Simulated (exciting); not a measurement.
Two BSE runs for the F K edge of TlF, space group I4/mmm. Run A: exciting, all-electron LAPW+lo, LDA, exchange and screened direct term (singlet BSE), 4×4×5 shifted k points, 18 conduction bands, |G+q| up to 3 bohr⁻¹, full RPA screening with nempty = 39, Lorentzian half width 0.45 eV. Run B differs in one setting: k mesh, kernel cutoff, basis, band set, screening or width.

Energy from the Kohn–Sham onset, core level to the lowest empty state found on the meshes used; one zero for both, scaled to A's maximum:

```tsv
E (eV)	A	B
-5.5	0.01	0.00
-5.0	0.02	0.00
-4.5	0.02	0.00
-4.0	0.02	0.01
-3.5	0.03	0.01
-3.0	0.03	0.01
-2.5	0.04	0.01
-2.0	0.06	0.02
-1.5	0.09	0.02
-1.0	0.16	0.04
-0.5	0.33	0.15
0.0	0.77	1.23
0.5	1.00	1.42
1.0	0.86	0.92
1.5	0.68	0.77
2.0	0.55	0.43
2.5	0.49	0.46
3.0	0.42	0.41
3.5	0.39	0.38
4.0	0.34	0.42
4.5	0.25	0.20
5.0	0.20	0.22
5.5	0.14	0.08
6.0	0.10	0.07
6.5	0.08	0.03
7.0	0.07	0.03
7.5	0.07	0.03
8.0	0.09	0.03
8.5	0.16	0.20
9.0	0.19	0.19
9.5	0.17	0.11
10.0	0.23	0.20
10.5	0.33	0.39
11.0	0.37	0.45
11.5	0.35	0.37
12.0	0.38	0.33
12.5	0.44	0.57
13.0	0.43	0.44
13.5	0.44	0.46
14.0	0.47	0.55
14.5	0.46	0.51
15.0	0.41	0.48
15.5	0.32	0.29
16.0	0.24	0.21
16.5	0.19	0.15
17.0	0.17	0.13
17.5	0.18	0.15
18.0	0.20	0.22
18.5	0.19	0.16
19.0	0.20	0.17
19.5	0.24	0.23
20.0	0.29	0.37
```

Question: Which is the likeliest?

The half width (eV) from 0.45 to 0.11. The spectrum differs from run A by 29 % r.m.s. The highest maximum lies at 0.2 eV (1.53), against 0.5 eV (1.00). Only the width of each line changes; the area stays. A table step wider than the lines misses their tops. Other settings could leave a like mark; this is the change that was made.

Measured cost of this study's runs, whether or not they are used above (exciting, LDA, LAPW, TlF, 2 atoms, k-mesh 4×4×5), on shared hosts:

| run | empty bands | hardware | runs | wall time |
| --- | --- | --- | --- | --- |
| SCF | – | 2 MPI ranks of Arm Neoverse V2 | 2 | 20 to 21 s each |
| core-level BSE | 18 | 2 MPI ranks of Arm Neoverse V2 | 1 | 14 min |
| core-level BSE, from stored matrix elements | 18 | 2 threads of Arm Neoverse V2 | 1 | 20 s |

Each time is that of one step. Some steps read the files of earlier runs, which need not all be listed here.

[Banner, clock and machine lines of the logs are left out without a mark of their own.]

[Logs are printed without paths, hosts, clocks, repeated set-up lines and the standing remarks that a program may print on its own settings, such as how far it seeks lower states.]

[Hosts, paths, dates, database ids (printed as entryN), source tags and the programs' standing remarks are cut or masked in the printed files.]
